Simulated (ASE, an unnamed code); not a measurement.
# Na3P6N11 (P2_13) (80 atoms): a short ab initio trajectory

How do the atoms of Na3P6N11 (P2_13) (80 atoms) move, and what local order do they keep?

Calculated with the unnamed code; Kohn-Sham DFT, LDA, PAW (set soft_2), plane waves.

## (1) The starting structure

The cell holds 80 atoms: 12 Na, 24 P and 44 N. Its edges and angles: a = 10.112 Å, b = 10.112 Å, c = 10.112 Å, α = 90.0°, β = 90.0°, γ = 90.0°. It derives from Na3P6N11 (P2_13), repeated 1×1×1. Na3P6N11, space group P2_13, structure from the Crystallography Open Database, 1 x 1 x 1 conventional cells; every coordinate displaced by a Gaussian of 0.02 Å.

Structure file:

```xyz
80
Lattice="10.1120 0.0000 0.0000 0.0000 10.1120 0.0000 0.0000 0.0000 10.1120" Properties=species:S:1:pos:R:3 pbc="T T T"
Na    5.1242    5.0793    5.0938
Na   10.0635    5.0421    0.0300
Na    5.0369   10.1082   10.0636
Na    0.0499   10.0574    4.9904
Na    2.1698    2.1903    2.1415
Na    2.9001    7.9180    7.2573
Na    7.9651    7.2711    2.8969
Na    7.2195    2.9203    7.9917
Na    8.7481    8.7649    8.7518
Na    6.4467    1.3346    3.7044
Na    1.3627    3.6844    6.4041
Na    3.7013    6.4064    1.3509
P     3.2804    0.6503    5.1765
P     1.7383    9.4612    0.0998
P     6.8178    5.6584    9.9905
P     8.3341    4.4564    4.9507
P     5.1504    3.2798    0.6219
P     0.1173    1.7890    9.4736
P    10.0152    6.8151    5.6542
P     4.9541    8.3493    4.4255
P     0.6404    5.1273    3.3198
P     9.5151    0.0597    1.7695
P     5.6919    9.9970    6.8359
P     4.4771    4.9728    8.3617
P     1.9036    0.7728    7.7817
P     3.1609    9.3730    2.7370
P     8.2360    5.7586    7.3613
P     6.9463    4.3227    2.3104
P     7.7875    1.8900    0.7327
P     2.7055    3.1868    9.3938
P     7.3889    8.1994    5.7893
P     2.3052    6.9650    4.3043
P     0.7198    7.7984    1.9483
P     9.3507    2.7150    3.1812
P     5.7646    7.3807    8.2571
P     4.3439    2.3038    6.9259
N     0.3519    0.3681    0.3726
N     4.6985    9.7539    5.4005
N     9.8010    5.4127    4.7260
N     5.4196    4.7080    9.7719
N     0.3822    1.1368    7.9827
N     4.6747    8.9354    2.8869
N     9.7278    6.1811    7.2356
N     5.4308    3.9382    2.1633
N     7.9588    0.3846    1.1395
N     2.8803    4.6648    8.9925
N     7.2371    9.7523    6.1618
N     2.1671    5.3965    3.9159
N     1.1206    7.9181    0.4061
N     9.0036    2.8540    4.6551
N     6.2131    7.2341    9.7333
N     3.9411    2.2017    5.3987
N     2.7752    0.4036    3.7157
N     2.3275    9.7109    8.7822
N     7.3261    5.4248    1.3300
N     7.8141    4.6945    6.4218
N     3.7135    2.7645    0.4136
N     8.7595    2.2864    9.7281
N     1.3726    7.3444    5.4268
N     6.3895    7.8462    4.6308
N     0.3728    3.7177    2.7653
N     9.7272    8.7844    2.2984
N     5.4550    1.3689    7.3526
N     4.6579    6.3960    7.8183
N     7.1535    7.1245    7.1465
N     8.0747    3.0070    2.0609
N     3.0111    2.0632    7.9966
N     2.0925    8.0692    2.9938
N     2.0422    0.3289    6.2911
N     2.9772    9.7752    1.2196
N     8.0800    5.3601    8.9054
N     7.0883    4.7287    3.8676
N     6.3165    2.0000    0.3504
N     1.2556    2.9970    9.7619
N     8.8820    8.0312    5.4031
N     3.8141    7.0857    4.7298
N     0.3548    6.2822    2.0409
N     9.7756    1.2228    3.0038
N     5.4001    8.9376    8.0427
N     4.7297    3.8468    7.1265
```

Limits known from the start: Only the Γ point is sampled, in a cell whose shortest periodic width is 10 Å.

## (2) Dynamics at 900 K

Without a thermostat the total energy must stay constant, which tests forces and time step. The time step is 1.0 fs.

input.yaml reads:

```yaml
crystal:
  lattice:
    - [10.112, 0.0, 0.0]
    - [0.0, 10.112, 0.0]
    - [0.0, 0.0, 10.112]
  atoms:
    - { symbol: Na, position: [0.50674, 0.5023, 0.50374] }
    - { symbol: Na, position: [0.9952, 0.49863, 0.00297] }
    - { symbol: Na, position: [0.49811, 0.99962, 0.99521] }
    - { symbol: Na, position: [0.00493, 0.9946, 0.49351] }
    [... 70 atom lines left out ...]
    - { symbol: "N", position: [0.87836, 0.79422, 0.53433] }
    - { symbol: "N", position: [0.37719, 0.70072, 0.46774] }
    - { symbol: "N", position: [0.03509, 0.62126, 0.20183] }
    - { symbol: "N", position: [0.96673, 0.12093, 0.29705] }
    - { symbol: "N", position: [0.53403, 0.88386, 0.79536] }
    - { symbol: "N", position: [0.46773, 0.38042, 0.70476] }
kpoints:
  mp_grid: { grid: [1, 1, 1] }
hamiltonian:
  xc: lda
scf:
  occupations: { method: fermi_dirac, width: 0.05 }
output:
  forces: true
  stress: true
md:
  timestep: 1.0
  n_steps: 193
  ensemble: nve
  temperature: 900
  initial_velocities: maxwell_boltzmann
  seed: 9366
```

Command:

```console
$ dft run input.yaml --threads 4 --pin off --max-ram 8192MiB --backend cpu --events-out ev --progress --plain --runs-dir out
```

Numbers of over 12 decimals in the logs are rounded to 6 here.

The log of the run:

```text
Warning: md: disabling space-group detection — thermal motion breaks the input geometry's symmetry, so no spatial operation reduces the k-mesh or symmetrises the density; time reversal is kept, so that k and −k are solved as one point where they differ and the mesh holds both, and exact exchange and, on two spinor components, a DFT+U term hold to it where the run has them: [...]
Warning: output.stress: scf.convergence.dr2_threshold = 8e-8 eV (the default of an md: trajectory) is looser than the 8e-9 eV advised for a printed stress (1e-10 eV for each atom of the cell: 80). What an SCF threshold leaves in a stress goes as its square root, and in the free energy as the threshold itself, and one threshold admits the most on a small cell: [...]
Engine: dft, aarch64-unknown-linux-gnu
Pseudopotentials: kind: paw
Pseudopotential: Na, paw, valence charge 9, recommended cutoff 420 eV (normal), Na.paw
Pseudopotential: P, paw, valence charge 5, recommended cutoff 420 eV (normal), P.paw
Pseudopotential: N, paw, valence charge 5, recommended cutoff 420 eV (normal), N.paw
Functional definition: SPW92
  exchange = slater_x
  correlation = pw_c
Crystal: 80 atoms, lattice volume = 1033.978 Å³
Basis set: ecut = 420 eV, 20197 PW (Γ)
Bands: 304, of which v1, the nominal top of the filled ones, is band 224 counted from 1 (223 counted from 0)
Symmetry: 1 space group operations
k-points: 1
Non-local potential: Na, projectors of the file, l = 0: 3, l = 1: 2, l = 2: 1
Non-local potential: P, projectors of the file, l = 0: 2, l = 1: 2, l = 2: 2
Non-local potential: N, projectors of the file, l = 0: 2, l = 1: 2, l = 2: 1
PAW form: soft (Blöchl's): semilocal exchange-correlation on the pseudo side does not see the compensation charge
PAW frozen core: Na, regenerated for the run's functional, and the local potential with it (the file was generated under x = pbe(κ = 0.804, μ = 0.219515), c = pbe(β = 0.066725))
PAW frozen core: P, regenerated for the run's functional, and the local potential with it (the file was generated under x = pbe(κ = 0.804, μ = 0.219515), c = pbe(β = 0.066725))
PAW frozen core: N, regenerated for the run's functional, and the local potential with it (the file was generated under x = pbe(κ = 0.804, μ = 0.219515), c = pbe(β = 0.066725))
PAW one-centre angular grid: Na, 110 points (default); XC on 64 Gauss nodes
PAW one-centre angular grid: P, 110 points (default); XC on 64 Gauss nodes
PAW one-centre angular grid: N, 110 points (default); XC on 64 Gauss nodes
Initial density: superposition of atomic densities (neutral atoms: chi_scale 0, normalization atom), corrected by the library's trained network
Initial wavefunctions: pseudopotential atomic-orbital guess
Functional: x = slater, c = lda
SCF iter   1: F=—  HF=-51518.966554 eV  |F-HF|=—  |Δ(HF+E_count)|=         —  Δρ=1.02e-2  dr2=1.36e0  ethr=1.77e-3  ⟨swp⟩=8.0  Hψ=1535  notcnv=0  defer=56
preconditioner: auto → Resta (q_TF=auto, 2.373 Å⁻¹)  ε∞=3.1  [insulator: Δε(μ)=3.267 eV  Ē_g=16.528 eV  σ=0.050 eV  W_gap=1.00  n_scr=250 (ndim 8)  ℏωp=23.8 eV  f_vac=0.145  D(μ)=0.00/eV (n_scr^D=0)  ε∞_Penn≈3.1]
SCF iter   2: F=—  HF=-51518.594054 eV  |F-HF|=—  |Δ(HF+E_count)|=   3.72e-1  Δρ=3.76e-3  dr2=1.72e-1  ethr=3.05e-4  ⟨swp⟩=3.0  Hψ=568  notcnv=0  defer=73
SCF iter   3: F=—  HF=-51518.551651 eV  |F-HF|=—  |Δ(HF+E_count)|=   4.24e-2  Δρ=1.52e-3  dr2=3.91e-2  ethr=3.84e-5  ⟨swp⟩=4.0  Hψ=543  notcnv=0  defer=73
SCF iter   4: F=—  HF=-51518.543454 eV  |F-HF|=—  |Δ(HF+E_count)|=   8.20e-3  Δρ=5.48e-4  dr2=4.39e-3  ethr=8.72e-6  ⟨swp⟩=2.0  Hψ=336  notcnv=0  defer=73
SCF iter   5: F=—  HF=-51518.543276 eV  |F-HF|=—  |Δ(HF+E_count)|=   1.78e-4  Δρ=2.51e-4  dr2=7.62e-4  ethr=9.81e-7  ⟨swp⟩=3.0  Hψ=397  notcnv=0  defer=73
SCF iter   6: F=—  HF=-51518.543346 eV  |F-HF|=—  |Δ(HF+E_count)|=   7.04e-5  Δρ=8.20e-5  dr2=7.98e-5  ethr=1.70e-7  ⟨swp⟩=2.0  Hψ=396  notcnv=0  defer=73
SCF iter   7: F=—  HF=-51518.544772 eV  |F-HF|=—  |Δ(HF+E_count)|=   1.43e-3  Δρ=2.43e-5  dr2=7.74e-6  ethr=1.78e-8  ⟨swp⟩=2.0  Hψ=501  notcnv=0  defer=73
SCF iter   8: F=—  HF=-51518.544775 eV  |F-HF|=—  |Δ(HF+E_count)|=   2.37e-6  Δρ=1.58e-5  dr2=2.78e-6  ethr=1.73e-9  ⟨swp⟩=3.0  Hψ=400  notcnv=0  defer=73
SCF iter   9: F=—  HF=-51518.544774 eV  |F-HF|=—  |Δ(HF+E_count)|=   2.67e-7  Δρ=4.12e-6  dr2=2.29e-7  ethr=6.21e-10  ⟨swp⟩=2.0  Hψ=402  notcnv=0  defer=73
SCF iter  10: F=-51518.544774 eV  HF=-51518.544774 eV  |F-HF|=2.01e-8  |Δ(HF+E_count)|=   4.57e-8  Δρ=1.83e-6  dr2=4.34e-8  ethr=1.79e-11  ⟨swp⟩=5.0  Hψ=943  notcnv=0
SCF 1 converged in 10 iterations: F = -51518.544774 eV  dr2 = 4.34e-8
  greatest PAW one-centre occupation: 0.999 electrons in one spin orbital (limit 2), on the Na atom at site 0 (counted from 0), in its partial waves of l = 0
md step     0: t =     0.00 fs  T =   900.0 K  F+E_penalty+E_count = -51518.54477433 eV  E_kin = 9.190386 eV  conserved = -51509.35438840 eV  P_inst = 0.5927 GPa  (10 SCF iters)
[... from here on, the SCF cycles and remarks between the steps are left out ...]
md step     1: t =     1.00 fs  T =   924.2 K  F+E_penalty+E_count = -51518.79358791 eV  E_kin = 9.437636 eV  conserved = -51509.35595153 eV  P_inst = 0.6313 GPa  (9 SCF iters)
[...]
md step    10: t =    10.00 fs  T =   966.0 K  F+E_penalty+E_count = -51519.23892910 eV  E_kin = 9.863897 eV  conserved = -51509.37503258 eV  P_inst = 0.7710 GPa  (9 SCF iters)
md step    11: t =    11.00 fs  T =   869.7 K  F+E_penalty+E_count = -51518.24460031 eV  E_kin = 8.881162 eV  conserved = -51509.36343824 eV  P_inst = 1.0311 GPa  (4 SCF iters)
md step    12: t =    12.00 fs  T =   783.8 K  F+E_penalty+E_count = -51517.35664460 eV  E_kin = 8.003890 eV  conserved = -51509.35275509 eV  P_inst = 1.2589 GPa  (4 SCF iters)
md step    13: t =    13.00 fs  T =   724.5 K  F+E_penalty+E_count = -51516.74461154 eV  E_kin = 7.398573 eV  conserved = -51509.34603841 eV  P_inst = 1.4106 GPa  (4 SCF iters)
md step    14: t =    14.00 fs  T =   702.2 K  F+E_penalty+E_count = -51516.51529906 eV  E_kin = 7.170363 eV  conserved = -51509.34493577 eV  P_inst = 1.4579 GPa  (4 SCF iters)
md step    15: t =    15.00 fs  T =   718.6 K  F+E_penalty+E_count = -51516.68712488 eV  E_kin = 7.337995 eV  conserved = -51509.34912961 eV  P_inst = 1.3943 GPa  (4 SCF iters)
md step    16: t =    16.00 fs  T =   767.5 K  F+E_penalty+E_count = -51517.19385217 eV  E_kin = 7.836922 eV  conserved = -51509.35693050 eV  P_inst = 1.2351 GPa  (4 SCF iters)
md step    17: t =    17.00 fs  T =   836.6 K  F+E_penalty+E_count = -51517.90972360 eV  E_kin = 8.543436 eV  conserved = -51509.36628806 eV  P_inst = 1.0124 GPa  (4 SCF iters)
md step    18: t =    18.00 fs  T =   911.3 K  F+E_penalty+E_count = -51518.68157059 eV  E_kin = 9.306146 eV  conserved = -51509.37542445 eV  P_inst = 0.7669 GPa  (4 SCF iters)
md step    19: t =    19.00 fs  T =   976.8 K  F+E_penalty+E_count = -51519.35802152 eV  E_kin = 9.975058 eV  conserved = -51509.38296358 eV  P_inst = 0.5400 GPa  (4 SCF iters)
md step    20: t =    20.00 fs  T =  1020.9 K  F+E_penalty+E_count = -51519.81280971 eV  E_kin = 10.424939 eV  conserved = -51509.38787107 eV  P_inst = 0.3662 GPa  (9 SCF iters)
md step    21: t =    21.00 fs  T =  1035.4 K  F+E_penalty+E_count = -51519.96234030 eV  E_kin = 10.572900 eV  conserved = -51509.38944043 eV  P_inst = 0.2681 GPa  (5 SCF iters)
md step    22: t =    22.00 fs  T =  1017.5 K  F+E_penalty+E_count = -51519.77751406 eV  E_kin = 10.390164 eV  conserved = -51509.38734993 eV  P_inst = 0.2525 GPa  (4 SCF iters)
md step    23: t =    23.00 fs  T =   970.2 K  F+E_penalty+E_count = -51519.28875167 eV  E_kin = 9.906971 eV  conserved = -51509.38178061 eV  P_inst = 0.3099 GPa  (4 SCF iters)
[...]
md step   186: t =   186.00 fs  T =   965.1 K  F+E_penalty+E_count = -51519.23541681 eV  E_kin = 9.854861 eV  conserved = -51509.38055544 eV  P_inst = 1.1695 GPa  (4 SCF iters)
md step   187: t =   187.00 fs  T =  1006.9 K  F+E_penalty+E_count = -51519.66522905 eV  E_kin = 10.281930 eV  conserved = -51509.38329880 eV  P_inst = 1.1364 GPa  (4 SCF iters)
md step   188: t =   188.00 fs  T =  1027.4 K  F+E_penalty+E_count = -51519.87433479 eV  E_kin = 10.491557 eV  conserved = -51509.38277740 eV  P_inst = 1.1429 GPa  (5 SCF iters)
md step   189: t =   189.00 fs  T =  1027.1 K  F+E_penalty+E_count = -51519.86777563 eV  E_kin = 10.487831 eV  conserved = -51509.37994505 eV  P_inst = 1.1903 GPa  (4 SCF iters)
md step   190: t =   190.00 fs  T =  1009.7 K  F+E_penalty+E_count = -51519.68716853 eV  E_kin = 10.311075 eV  conserved = -51509.37609319 eV  P_inst = 1.2699 GPa  (9 SCF iters)
md step   191: t =   191.00 fs  T =   981.1 K  F+E_penalty+E_count = -51519.39120311 eV  E_kin = 10.018977 eV  conserved = -51509.37222584 eV  P_inst = 1.3669 GPa  (5 SCF iters)
md step   192: t =   192.00 fs  T =   947.1 K  F+E_penalty+E_count = -51519.03987742 eV  E_kin = 9.671043 eV  conserved = -51509.36883451 eV  P_inst = 1.4649 GPa  (4 SCF iters)
md step   193: t =   193.00 fs  T =   912.7 K  F+E_penalty+E_count = -51518.68605566 eV  E_kin = 9.319934 eV  conserved = -51509.36612212 eV  P_inst = 1.5492 GPa  (9 SCF iters)
SCF converged after 9 iterations
Free energy (F): -51518.686056 eV
Harris-Foulkes:  -51518.686056 eV  (|F-HF|=9.31e-10)
Internal energy: -51518.686056 eV  (E = F + TS)
E sigma→0 (E₀):  -51518.686056 eV
Fermi energy:    6.966020 eV
--- Per-component energies (eV) ---
  E_band       = -3178.214162
  E_kinetic    = 9264.901166
  E_local      = -33586.779965  (includes V_loc(G=0)·N_el)
  E_nonlocal   = 4260.476971
  E_hartree    = 11991.200709
  E_xc         = -4620.247358
  E_vxc        = -5503.466047  (∫ρ·V_xc dr)
  E_paw        = -21117.722540  (= ΣΔE_a)
  E_vpaw       = -1595.751047  (= ΣTr[D̂ρ^β])
  E_aug_tail   = 0.004311  (compensation charges beyond the density's cutoff)
  E_ewald      = -17718.548404
  E_core_change = 8.029054  (= ΣΔE_core)
  E_smearing   = -0.000000  (= −TS)
  E_closure    = -0.000000  (closes the sum)
  Σ components = -51518.686056   (vs F -51518.686056, Δ=0.00e0)
--- Forces (eV/Å), atoms counted from 1 ---
  atom   1  Na    -0.36934176     0.28886513     0.47068520
  atom   2  Na     0.19780307    -0.12198470     0.24008989
  atom   3  Na    -0.13811761    -0.33942282    -0.00023583
  atom   4  Na    -0.06166878    -0.11836353     0.50282621
  atom   5  Na     0.12436998    -0.11418291    -0.21643773
  atom   6  Na     0.33053539     0.02751510    -0.27798807
  atom   7  Na     0.22299470    -0.17570716    -0.32604527
  atom   8  Na     0.27825238    -0.03403570     0.35136909
  atom   9  Na    -0.38418349    -0.24180596    -0.44315225
  atom  10  Na     0.37565832     0.17303700    -0.28118669
  atom  11  Na     0.25105216    -0.37486040     0.53906453
  atom  12  Na     0.07662961    -0.22336762     0.10980568
  atom  13  P     -1.53481980    -1.37291957    -2.00790959
  atom  14  P      0.47639551     1.00919077    -1.71698940
[...]
atom  79  N     -0.92899606     0.86042511    -0.25724692
  atom  80  N      0.88457864    -3.17061650    -0.84791742
  max |Σ_I F_I| component: 2.68e-5 eV/Å
--- Stress (GPa, compression-positive) ---
       -0.670217      -0.978168       0.137474
       -0.978168      -0.141058      -0.274446
        0.137474      -0.274446       2.534164
  P = ⅓ Tr σ = 0.5743 GPa (5.743 kbar)
--- MD trajectory: 193 steps, t = 0.0 → 193.0 fs ---
  final state: T = 912.7 K   F+E_penalty+E_count = -51518.68605566 eV   E_kin = 9.319934 eV
  conserved energy: peak-to-peak 4.577e-2 eV (5.722e-4 eV/atom) over 193.0 fs
```

The job ended after 14 min (4 threads of Arm Neoverse V2, shared host; peak memory 1.2 GiB).

Reading the cycles: dr2 is the Hartree energy of the density residual (eV), the measure of convergence; HF is the Harris–Foulkes estimate of the energy, which meets the free energy F at convergence.

The program notes that the SCF threshold is loose for the stress and it switched symmetry off.

The trajectory, sampled:

```
time (fs)  T (K)  potential (meV/atom)  conserved (meV/atom)
      0.0    900                   0.0                  0.00
     13.0    725                  22.5                  0.10
     26.0    753                  18.7                 -0.02
     39.0    824                   9.5                 -0.14
     51.0    774                  15.9                 -0.14
     64.0    800                  12.6                 -0.15
     77.0    925                  -3.4                 -0.24
     90.0    984                 -11.0                 -0.26
    103.0    825                   9.4                 -0.17
    116.0    917                  -2.4                 -0.23
    129.0    917                  -2.4                 -0.28
    142.0    925                  -3.5                 -0.30
    154.0    988                 -11.5                 -0.24
    167.0    700                  25.5                  0.01
    180.0    707                  24.7                  0.01
    193.0    913                  -1.8                 -0.15
```

Mean square displacement from the first frame to the last: Na 0.59 Å², P 0.016 Å², N 0.042 Å².

Table of mean square displacement by time lag:

```
time lag (fs)   N (Å²)  Na (Å²)   P (Å²)
          1.0   1.7e-4   5.2e-5   7.2e-5
          5.0  0.00400  0.00127  0.00173
          9.0   0.0115  0.00408  0.00504
         13.0   0.0201  0.00838  0.00903
         21.0   0.0332   0.0211   0.0157
         25.0   0.0375   0.0293   0.0178
         29.0   0.0416   0.0385   0.0193
         33.0   0.0464   0.0488   0.0206
         37.0   0.0518   0.0599   0.0221
         41.0   0.0569   0.0718   0.0239
         45.0   0.0605   0.0844   0.0257
         53.0   0.0626    0.112   0.0282
         57.0   0.0623    0.126   0.0286
         61.0   0.0620    0.142   0.0284
         65.0   0.0618    0.157   0.0278
         69.0   0.0614    0.174   0.0270
         73.0   0.0607    0.191   0.0262
         77.0   0.0599    0.209   0.0258
         85.0   0.0596    0.245   0.0267
         89.0   0.0607    0.264   0.0280
         93.0   0.0620    0.282   0.0295
         97.0   0.0627    0.301   0.0308
```

Over the second half of 193 fs the temperature averages 869 K with swings of 90 K r.m.s. The conserved energy stays within 0.57 meV/atom, peak to peak. From first frame to last Na has the largest mean square displacement, 0.59 Å² at the end; the farthest move is 1.23 Å. The run spans 0.19 ps, too short for its means to be equilibrium values.

## (3) Local order late in the run

The g(r) is a mean over the second half.

Density 2.63 g/cm³, 12.92 Å³ an atom.

Mean of 14 frames. g(r), total and by pair (bins of 0.2 Å):

```csv
r (Å),total,N-N,N-P,N-Na,P-P,P-Na,Na-Na
1.40,0.10,0.00,0.29,0.00,0.00,0.00,0.00
1.60,3.55,0.00,10.77,0.00,0.00,0.00,0.00
1.80,0.96,0.00,2.91,0.00,0.00,0.00,0.00
2.00,0.00,0.00,0.00,0.01,0.00,0.00,0.00
2.20,0.08,0.00,0.00,0.49,0.00,0.00,0.00
2.40,0.48,0.40,0.00,2.21,0.00,0.00,0.00
2.60,1.98,4.88,0.00,2.12,1.70,0.03,0.00
2.80,1.52,3.19,0.01,1.52,3.05,0.22,0.00
3.00,1.06,0.18,0.61,1.16,5.20,1.53,0.00
3.20,1.07,0.28,1.67,1.11,0.34,2.47,0.00
3.40,0.81,0.20,0.62,1.08,0.01,4.05,0.14
3.60,0.73,0.36,0.56,0.99,0.00,2.80,0.99
3.80,0.95,0.48,1.61,0.77,0.08,1.33,0.76
4.00,1.25,1.15,1.88,0.51,0.79,0.63,3.27
4.20,1.12,0.96,1.70,1.09,0.18,0.39,1.72
4.40,0.83,0.92,0.54,1.91,0.01,0.31,1.29
4.60,0.75,1.31,0.14,1.50,0.01,0.52,0.86
4.80,0.75,0.79,0.43,1.21,0.94,0.77,0.95
5.00,1.06,1.33,0.79,0.90,1.58,0.99,0.74
5.20,1.23,1.74,1.04,0.41,1.81,1.25,0.92
5.40,0.90,0.87,0.79,0.39,2.26,1.08,0.69
5.60,0.86,0.51,1.10,0.60,1.37,1.11,0.71
5.80,0.80,0.56,0.89,1.10,0.40,1.20,0.41
6.00,1.08,0.87,1.45,1.39,0.22,0.78,0.95
6.20,1.27,1.17,1.64,1.31,0.57,0.89,1.23
6.40,1.23,1.33,1.20,0.95,1.90,0.77,1.23
6.60,1.02,1.14,0.97,0.82,1.34,0.60,1.85
6.80,0.75,0.76,0.62,0.96,0.59,0.86,1.33
```

(Continued in part 2 of 2.)

[Logs are printed without paths, hosts, clocks, repeated set-up lines and the standing remarks that a program may print on its own settings, such as how far it seeks lower states.]

[Hosts, paths, dates, database ids (printed as entryN), source tags and the programs' standing remarks are cut or masked in the printed files.]
